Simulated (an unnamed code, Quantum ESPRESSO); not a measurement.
# TlBr (Pm-3m): from the cell to the phonon bands, part 2 of 4

How does TlBr (Pm-3m) vibrate, and is this structure a minimum?

Quantum ESPRESSO 7.5; DFT LDA, scalar-relativistic, plane waves, PseudoDojo norm-conserving pseudopotentials.

So far. Step 2 (A first look): A gap of 1.7 eV opens on this mesh, so the crystal is taken as an insulator; the start stands at -2.7 GPa. Step 4 (Ground state): The cell stands at -0.079 GPa, close enough for phonons. The relaxed cell has a = 3.837 Å (conventional setting).

### Step 5. Linear response on the mesh

Linear response treats each wavevector in the unit cell, with no supercell; the 2×2×2 mesh fixes the range of the force constants to be had.

Contents of ph.in:

```
phonons
&INPUTPH
  prefix = 'x'
  outdir = './tmp'
  fildyn = 'x.dyn'
  tr2_ph = 1.0d-18
  epsil  = .true.
  ldisp  = .true.
  nq1    = 2
  nq2    = 2
  nq3    = 2
/
```

The run is started by

```
$ OMP_NUM_THREADS=1 mpirun -n 2 ph.x -nk 2 -in ph.in > ph.out
```

Numbers of over 12 decimals in the logs are rounded to 6 here.

Output:

```text
[banners, grids, parts of the stress and lines that vanish by symmetry left out]
[banner, memory and clock lines left out]
Program PHONON v.7.5

     ./tmp/x.save/

     IMPORTANT: XC functional enforced from input :
     Exchange-correlation= PW
                           (   1   4   0   0   0   0   0)
     Any further DFT definition will be discarded
     Please, verify this is what you really want

     G-vector sticks info

     Reading collected, re-writing distributed wavefunctions in ./tmp/

     Dynamical matrices for ( 2, 2, 2)  uniform grid of q-points
     (   4 q-points):
       N         xq(1)         xq(2)         xq(3)
       1   0.000000000   0.000000000   0.000000000
       2   0.000000000   0.000000000  -0.500000000
       3   0.000000000  -0.500000000  -0.500000000
       4  -0.500000000  -0.500000000  -0.500000000

     Number and degeneracy of irreps per q-point
       N         xq(1)         xq(2)         xq(3)   N irreps
       1   0.000000000   0.000000000   0.000000000       2
        3   3
       2   0.000000000   0.000000000  -0.500000000       4
[...]
3   0.000000000  -0.500000000  -0.500000000       4
[...]
4  -0.500000000  -0.500000000  -0.500000000       2
        3   3

     Calculation of q =    0.0000000   0.0000000   0.0000000

     phonons

     bravais-lattice index     =            1
     lattice parameter (alat)  =       7.2515  a.u.
     unit-cell volume          =     381.3098 (a.u.)^3
     number of atoms/cell      =            2
     number of atomic types    =            2
     kinetic-energy cut-off    =      54.0000  Ry
     charge density cut-off    =     216.0000  Ry
     convergence threshold     =      1.0E-18
     beta                      =       0.7000
     number of iterations used =            4
     Exchange-correlation= PW
                           (   1   4   0   0   0   0   0)

     celldm(1)=    7.25147  celldm(2)=    0.00000  celldm(3)=    0.00000
     celldm(4)=    0.00000  celldm(5)=    0.00000  celldm(6)=    0.00000

     crystal axes: (cart. coord. in units of alat)
               a(1) = (  1.0000  0.0000  0.0000 )
               a(2) = (  0.0000  1.0000  0.0000 )
               a(3) = (  0.0000  0.0000  1.0000 )

     reciprocal axes: (cart. coord. in units 2 pi/alat)
               b(1) = (  1.0000  0.0000  0.0000 )
               b(2) = (  0.0000  1.0000  0.0000 )
               b(3) = (  0.0000  0.0000  1.0000 )

     Atoms inside the unit cell:

     Cartesian axes

     site n.  atom      mass           positions (alat units)
        1  Tl    204.3800   tau(    1) = (    0.00000    0.00000    0.00000  )
        2  Br     79.9040   tau(    2) = (    0.50000    0.50000    0.50000  )

     Computing dynamical matrix for
                    q = (   0.0000000   0.0000000   0.0000000 )

     49 Sym.Ops. (with q -> -q+G )

     G cutoff =  287.7041  (  20341 G-vectors)     FFT grid: ( 36, 36, 36)
     number of k points=    20

     PseudoPot. # 1 for Tl read from file:
     ./pseudo/Tl.upf
     Pseudo is Norm-conserving + core correction, Zval = 13.0

     PseudoPot. # 2 for Br read from file:
     ./pseudo/Br.upf
     Pseudo is Norm-conserving + core correction, Zval =  7.0

     Mode symmetry, O_h (m-3m)  point group:

     Electric field:
     Dielectric constant
     Born effective charges in two ways

     Atomic displacements:
     There are    2 irreducible representations

     Representation     1      3 modes -  To be done

     Representation     2      3 modes -  To be done

     Alpha used in Ewald sum =   2.1000

     Electric Fields Calculation

      thresh= 1.000E-02 alpha_mix =  0.700 |ddv_scf|^2 =  5.929E-07

      [... iterations left out ...]
      thresh= 8.902E-10 alpha_mix =  0.700 |ddv_scf|^2 =  8.630E-20

     End of electric fields calculation

          Dielectric constant in cartesian axis

          (       7.782371781       0.000000000       0.000000000 )
          (       0.000000000       7.782371781       0.000000000 )
          (       0.000000000       0.000000000       7.782371781 )

          Effective charges (d Force / dE) in cartesian axis without acoustic sum rule applied (asr)

           atom    1  Tl    Mean Z*:        2.18793
      Ex  (        2.18793        0.00000        0.00000 )
      Ey  (        0.00000        2.18793        0.00000 )
      Ez  (        0.00000        0.00000        2.18793 )
           atom    2  Br    Mean Z*:       -2.23267
      Ex  (       -2.23267        0.00000        0.00000 )
      Ey  (        0.00000       -2.23267        0.00000 )
      Ez  (        0.00000        0.00000       -2.23267 )

          Effective charges Sum: Mean:       -0.04474
             -0.04474        0.00000        0.00000
              0.00000       -0.04474        0.00000
              0.00000        0.00000       -0.04474

          Effective charges (d Force / dE) in cartesian axis with asr applied:
           atom    1  Tl    Mean Z*:        2.21030
      E*x (        2.21030        0.00000        0.00000 )
      E*y (        0.00000        2.21030        0.00000 )
      E*z (        0.00000        0.00000        2.21030 )
           atom    2  Br    Mean Z*:       -2.21030
      E*x (       -2.21030        0.00000        0.00000 )
      E*y (        0.00000       -2.21030        0.00000 )
      E*z (        0.00000        0.00000       -2.21030 )

     Representation #   1 modes #   1   2   3

     Self-consistent Calculation

      thresh= 1.000E-02 alpha_mix =  0.700 |ddv_scf|^2 =  3.312E-07

      [... iterations left out ...]
      thresh= 9.166E-10 alpha_mix =  0.700 |ddv_scf|^2 =  1.804E-19

     End of self-consistent calculation

     Convergence has been achieved

     Representation #   2 modes #   4   5   6

     Self-consistent Calculation

[...]
[... iterations left out ...]
[...]
End of self-consistent calculation

     Convergence has been achieved

     Number of q in the star =    1
     List of q in the star:
[...]
Dielectric constant in cartesian axis

          (       7.782371781       0.000000000       0.000000000 )
          (       0.000000000       7.782371781       0.000000000 )
          (       0.000000000       0.000000000       7.782371781 )

          Effective charges (d Force / dE) in cartesian axis without acoustic sum rule applied (asr)

           atom    1  Tl    Mean Z*:        2.18793
      Ex  (        2.18793        0.00000        0.00000 )
      Ey  (        0.00000        2.18793        0.00000 )
      Ez  (        0.00000        0.00000        2.18793 )
           atom    2  Br    Mean Z*:       -2.23267
      Ex  (       -2.23267        0.00000        0.00000 )
      Ey  (        0.00000       -2.23267        0.00000 )
      Ez  (        0.00000        0.00000       -2.23267 )

          Effective charges Sum: Mean:       -0.04474
             -0.04474        0.00000        0.00000
              0.00000       -0.04474        0.00000
              0.00000        0.00000       -0.04474

          Effective charges (d Force / dE) in cartesian axis with asr applied:
           atom    1  Tl    Mean Z*:        2.21030
      E*x (        2.21030        0.00000        0.00000 )
      E*y (        0.00000        2.21030        0.00000 )
      E*z (        0.00000        0.00000        2.21030 )
           atom    2  Br    Mean Z*:       -2.21030
      E*x (       -2.21030        0.00000        0.00000 )
      E*y (        0.00000       -2.21030        0.00000 )
      E*z (        0.00000        0.00000       -2.21030 )

          Effective charges (d P / du) in cartesian axis

           atom      1Tl
      Px  (        2.18793        0.00000        0.00000 )
      Py  (        0.00000        2.18793        0.00000 )
      Pz  (        0.00000        0.00000        2.18793 )
           atom      2Br
      Px  (       -2.23267        0.00000        0.00000 )
      Py  (        0.00000       -2.23267        0.00000 )
      Pz  (        0.00000        0.00000       -2.23267 )

     Diagonalizing the dynamical matrix

     q = (    0.000000000   0.000000000   0.000000000 )

 **************************************************************************
     freq (    1) =      -0.042968 [THz] =      -1.433253 [cm-1]
     freq (    2) =      -0.042968 [THz] =      -1.433253 [cm-1]
     freq (    3) =      -0.042968 [THz] =      -1.433253 [cm-1]
     freq (    4) =       1.420595 [THz] =      47.385954 [cm-1]
     freq (    5) =       1.420595 [THz] =      47.385954 [cm-1]
     freq (    6) =       1.420595 [THz] =      47.385954 [cm-1]
 **************************************************************************

     Mode symmetry, O_h (m-3m)  point group:

     freq (   1-   3) =         -1.4  [cm-1]   --> T_1u G_15  G_4- I
     freq (   4-   6) =         47.4  [cm-1]   --> T_1u G_15  G_4- I

     Calculation of q =    0.0000000   0.0000000  -0.5000000
     [... set-up and bands at k+q left out ...]

     Mode symmetry, D_4h(4/mmm) point group:

     Atomic displacements:
     There are    4 irreducible representations

     Representation     1      1 modes -  To be done

     Representation     2      2 modes -  To be done

[...]
Message from routine init_vloc:
     Interpolation table for Vloc re-allocated

     Alpha used in Ewald sum =   2.1000

     Representation #   1 mode #   1

     Self-consistent Calculation

[...]
[... iterations left out ...]
[...]
End of self-consistent calculation

     Convergence has been achieved

     Representation #   2 modes #   2   3

     Self-consistent Calculation

[...]
End of self-consistent calculation

     Convergence has been achieved

     Representation #   3 mode #   4

[...]
Convergence has been achieved

     Representation #   4 modes #   5   6

[...]
Convergence has been achieved

     Number of q in the star =    3
     List of q in the star:
[...]
Diagonalizing the dynamical matrix

     q = (    0.000000000   0.000000000  -0.500000000 )

 **************************************************************************
     freq (    1) =       0.732220 [THz] =      24.424238 [cm-1]
     freq (    2) =       0.732220 [THz] =      24.424238 [cm-1]
     freq (    3) =       1.979085 [THz] =      66.015166 [cm-1]
     freq (    4) =       1.979085 [THz] =      66.015166 [cm-1]
     freq (    5) =       2.064900 [THz] =      68.877667 [cm-1]
     freq (    6) =       3.436858 [THz] =     114.641245 [cm-1]
 **************************************************************************

     Mode symmetry, D_4h(4/mmm) point group:

     freq (   1-   2) =         24.4  [cm-1]   --> E_u  X_5' M_5'
     freq (   3-   4) =         66.0  [cm-1]   --> E_g  X_5  M_5
     freq (   5-   5) =         68.9  [cm-1]   --> A_2u X_4' M_4'
     freq (   6-   6) =        114.6  [cm-1]   --> A_1g X_1  M_1

     Calculation of q =    0.0000000  -0.5000000  -0.5000000
     [... set-up and bands at k+q left out ...]

     Mode symmetry, D_4h(4/mmm) point group:

     Atomic displacements:
     There are    4 irreducible representations

[...]
Alpha used in Ewald sum =   2.1000

     Representation #   1 mode #   1

[...]
Convergence has been achieved

     Representation #   2 mode #   2

[...]
Convergence has been achieved

     Representation #   3 modes #   3   4

[...]
Convergence has been achieved

     Representation #   4 modes #   5   6

[...]
Convergence has been achieved

     Number of q in the star =    3
     List of q in the star:
[...]
3  -0.500000000   0.000000000  -0.500000000

     Diagonalizing the dynamical matrix

     q = (    0.000000000  -0.500000000  -0.500000000 )

 **************************************************************************
     freq (    1) =       0.589687 [THz] =      19.669856 [cm-1]
     freq (    2) =       1.076071 [THz] =      35.893856 [cm-1]
     freq (    3) =       1.076071 [THz] =      35.893856 [cm-1]
     freq (    4) =       1.532666 [THz] =      51.124241 [cm-1]
     freq (    5) =       2.244396 [THz] =      74.864990 [cm-1]
     freq (    6) =       2.244396 [THz] =      74.864990 [cm-1]
 **************************************************************************

     Mode symmetry, D_4h(4/mmm) point group:

     freq (   1-   1) =         19.7  [cm-1]   --> A_2u X_4' M_4'
     freq (   2-   3) =         35.9  [cm-1]   --> E_u  X_5' M_5'
     freq (   4-   4) =         51.1  [cm-1]   --> B_1u X_2' M_2'
     freq (   5-   6) =         74.9  [cm-1]   --> E_u  X_5' M_5'

     Calculation of q =   -0.5000000  -0.5000000  -0.5000000
     [... set-up and bands at k+q left out ...]

     Mode symmetry, O_h (m-3m)  point group:

     Atomic displacements:
     There are    2 irreducible representations

     Representation     1      3 modes -  To be done

     Representation     2      3 modes -  To be done

     Alpha used in Ewald sum =   2.1000

     Representation #   1 modes #   1   2   3

     Self-consistent Calculation

[...]
[... iterations left out ...]
[...]
End of self-consistent calculation

     Convergence has been achieved

     Representation #   2 modes #   4   5   6

     Self-consistent Calculation

      thresh= 1.000E-02 alpha_mix =  0.700 |ddv_scf|^2 =  8.820E-06

      [... iterations left out ...]
      thresh= 2.959E-10 alpha_mix =  0.700 |ddv_scf|^2 =  5.256E-20

     End of self-consistent calculation

     Convergence has been achieved

     Number of q in the star =    1
     List of q in the star:
          1  -0.500000000  -0.500000000  -0.500000000

     Diagonalizing the dynamical matrix

     q = (   -0.500000000  -0.500000000  -0.500000000 )

 **************************************************************************
     freq (    1) =       1.341486 [THz] =      44.747150 [cm-1]
     freq (    2) =       1.341486 [THz] =      44.747150 [cm-1]
     freq (    3) =       1.341486 [THz] =      44.747150 [cm-1]
     freq (    4) =       2.979900 [THz] =      99.398777 [cm-1]
     freq (    5) =       2.979900 [THz] =      99.398777 [cm-1]
     freq (    6) =       2.979900 [THz] =      99.398777 [cm-1]
 **************************************************************************

     Mode symmetry, O_h (m-3m)  point group:

     freq (   1-   3) =         44.7  [cm-1]   --> T_1u G_15  G_4-
     freq (   4-   6) =         99.4  [cm-1]   --> T_2g G_25' G_5+
```

This step gave:

| Property | Result |
| --- | --- |
| miss of the charge sum rule | 0.04474 e |
| largest acoustic frequency at the zone centre before the sum rule | -1.43 cm⁻¹ |
| highest optical zone-centre mode (no LO-TO term) | 47.39 cm⁻¹ |
| lowest optical zone-centre mode | 47.39 cm⁻¹ |
| mean high-frequency dielectric constant | 7.782 |
| largest Born charge in size (third of the trace) | 2.233 e |
| lowest mode on the q mesh (acoustic ones at the zone centre apart) | 19.67 cm⁻¹ |

Frequencies (cm⁻¹) at each irreducible wavevector; negative means imaginary. Frequencies by wavevector:

```tsv
q (fractions)	star	mode 1	mode 2	mode 3	mode 4	mode 5	mode 6
0 0 0	1	-1.43	-1.43	-1.43	47.39	47.39	47.39
0 0 -0.5	3	24.42	24.42	66.02	66.02	68.88	114.6
0 -0.5 -0.5	3	19.67	35.89	35.89	51.12	74.86	74.86
-0.5 -0.5 -0.5	1	44.75	44.75	44.75	99.4	99.4	99.4
```

Born charge (rows field, columns displacement), before the sum rule (e), principal values of the symmetric part by kind of site:

```tsv
atom	atoms with these values	low	middle	high	mean
Tl1	1	2.19	2.19	2.19	2.19
Br2	1	-2.23	-2.23	-2.23	-2.23
```

In full for Br2:

```
-2.23  0.00  0.00
 0.00 -2.23  0.00
 0.00  0.00 -2.23
```

High-frequency dielectric tensor:

```
7.78 0.00 0.00
0.00 7.78 0.00
0.00 0.00 7.78
```

The acoustic modes at Γ come out as far as 1.4 cm⁻¹ from zero, where they should vanish, a small numerical error; the Born charges miss their sum rule by 0.045 e, which is fair.

### Step 6. Force constants in real space

The dynamical matrices of the mesh are Fourier-transformed to force constants in real space, after the long-range dipole part is taken out.

Contents of q2r.in:

```
&INPUT
  fildyn = 'x.dyn'
  zasr   = 'simple'
  flfrc  = 'x.fc'
/
```

The run is started by

```
$ q2r.x < q2r.in > q2r.out
```

Output:

```text
[banners, grids, parts of the stress and lines that vanish by symmetry left out]
[banner, memory and clock lines left out]
Program Q2R v.7.5

  reading grid info from file x.dyn0

  reading force constants from file x.dyn1
 macroscopic fields = T
   7.78237   0.00000   0.00000
   0.00000   7.78237   0.00000
[...]
na=            1
[...]
na=            2
[...]
0.00000  -2.23267   0.00000
   0.00000   0.00000  -2.23267
  alpha Ewald:    1.331963
  nqs=            1
 q=   0.00000000  0.00000000  0.00000000
  reading force constants from file x.dyn2
  alpha Ewald:    1.331963
  nqs=            3
 q=   0.00000000  0.00000000 -0.50000000
[...]
reading force constants from file x.dyn3
  alpha Ewald:    1.331963
  nqs=            3
[...]
q=  -0.50000000  0.00000000 -0.50000000
  reading force constants from file x.dyn4
  alpha Ewald:    1.331963
  nqs=            1
 q=  -0.50000000 -0.50000000 -0.50000000

      q-space grid ok, #points =    8

      fft-check success (sum of imaginary terms < 10^-12)
```

### Step 7. Interpolated phonon bands

From the force constants any wavevector is cheap; points of the mesh come back as solved, but for the sum rule and, in polar crystals, the LO-TO term at Γ; the rest is interpolation.

Contents of matdyn.in:

```
&INPUT
  asr              = 'simple'
  flfrc            = 'x.fc'
  flfrq            = 'x.freq'
  flvec            = 'x.modes'
  q_in_band_form   = .true.
  q_in_cryst_coord = .true.
/
8
  0.0000000   0.0000000   0.0000000  12  ! GAMMA
  0.0000000   0.5000000   0.0000000  12  ! X
  0.5000000   0.5000000   0.0000000  12  ! M
  0.0000000   0.0000000   0.0000000  12  ! GAMMA
  0.5000000   0.5000000   0.5000000  12  ! R
  0.0000000   0.5000000   0.0000000   1  ! X
  0.5000000   0.5000000   0.5000000  12  ! R
  0.5000000   0.5000000   0.0000000   1  ! M
```

The run is started by

```
$ matdyn.x -in matdyn.in > matdyn.out
```

Output:

```text
[banner, memory and clock lines left out]
Program MATDYN v.7.5

 mass for atomic type   1 not given; uses mass from file x.fc
 mass for atomic type   2 not given; uses mass from file x.fc
```

Read from the output:

```
lowest frequency on the path : 0 cm⁻¹
```

Matdyn.x, sum rule simple. The phonon branches at the labelled points (cm⁻¹):

```tsv
point	branch 1	branch 2	branch 3	branch 4	branch 5	branch 6
Γ	0	0	0	47	47	108
halfway	20	20	49	56	56	112
X	24	24	66	66	69	115
halfway	22	36	54	59	72	94
M	20	36	36	51	75	75
halfway	21	33	51	58	74	96
Γ	0	0	0	47	47	108
halfway	33	33	50	73	73	89
R	45	45	45	99	99	99
halfway	34	36	49	71	79	90
X	24	24	66	66	69	115
jump to R	45	45	45	99	99	99
halfway	35	42	42	79	87	87
M	20	36	36	51	75	75
```

The phonon branches as a text plot (rows in cm⁻¹):

```
    112 |  *******                                      **
    107 |**       *            ******                  *
    103 |                     *      *
     98 |          *         *        *     *****     *   **
     93 |                              *   ***  ***  *     *
     88 |           *       *           ****     ****       **
     84 |            *     *              *       **        *
     79 |             *  ***             *         **        ***
     74 |           ******  *           *            **         *
     69 |      *****         *         *            ** ***
     64 |     *****           *       *               ****    *
     60 |    *     *        *  *     *
     55 |   **      **   ****** *   *                **        *
     50 | ***       * *** **   *** *   ***          *           *
     45 |*           *   *   *    *   *   **********      **
     41 |            **       *           **     **        ****
     36 |  *       ** *******        *   *         ***      ** **
     31 |         *          * *       **            **
     26 |      ***            *     * *                ***    *
     21 |   ***   ************ **    *                         **
     17 | **                  ***   *
     12 |                       ** *
      7 |**                      * *
      2 |*                        *
         Γ      X      M          Γ            R        X|R     M
```

All branches are real along the path.

[end of part 2 of 4]

[Host names and launcher messages were left out of these logs when they were recorded.]

[Logs are printed without paths, hosts, clocks, repeated set-up lines and the standing remarks that a program may print on its own settings, such as how far it seeks lower states.]

[Hosts, paths, dates, database ids (printed as entryN), source tags and the programs' standing remarks are cut or masked in the printed files.]
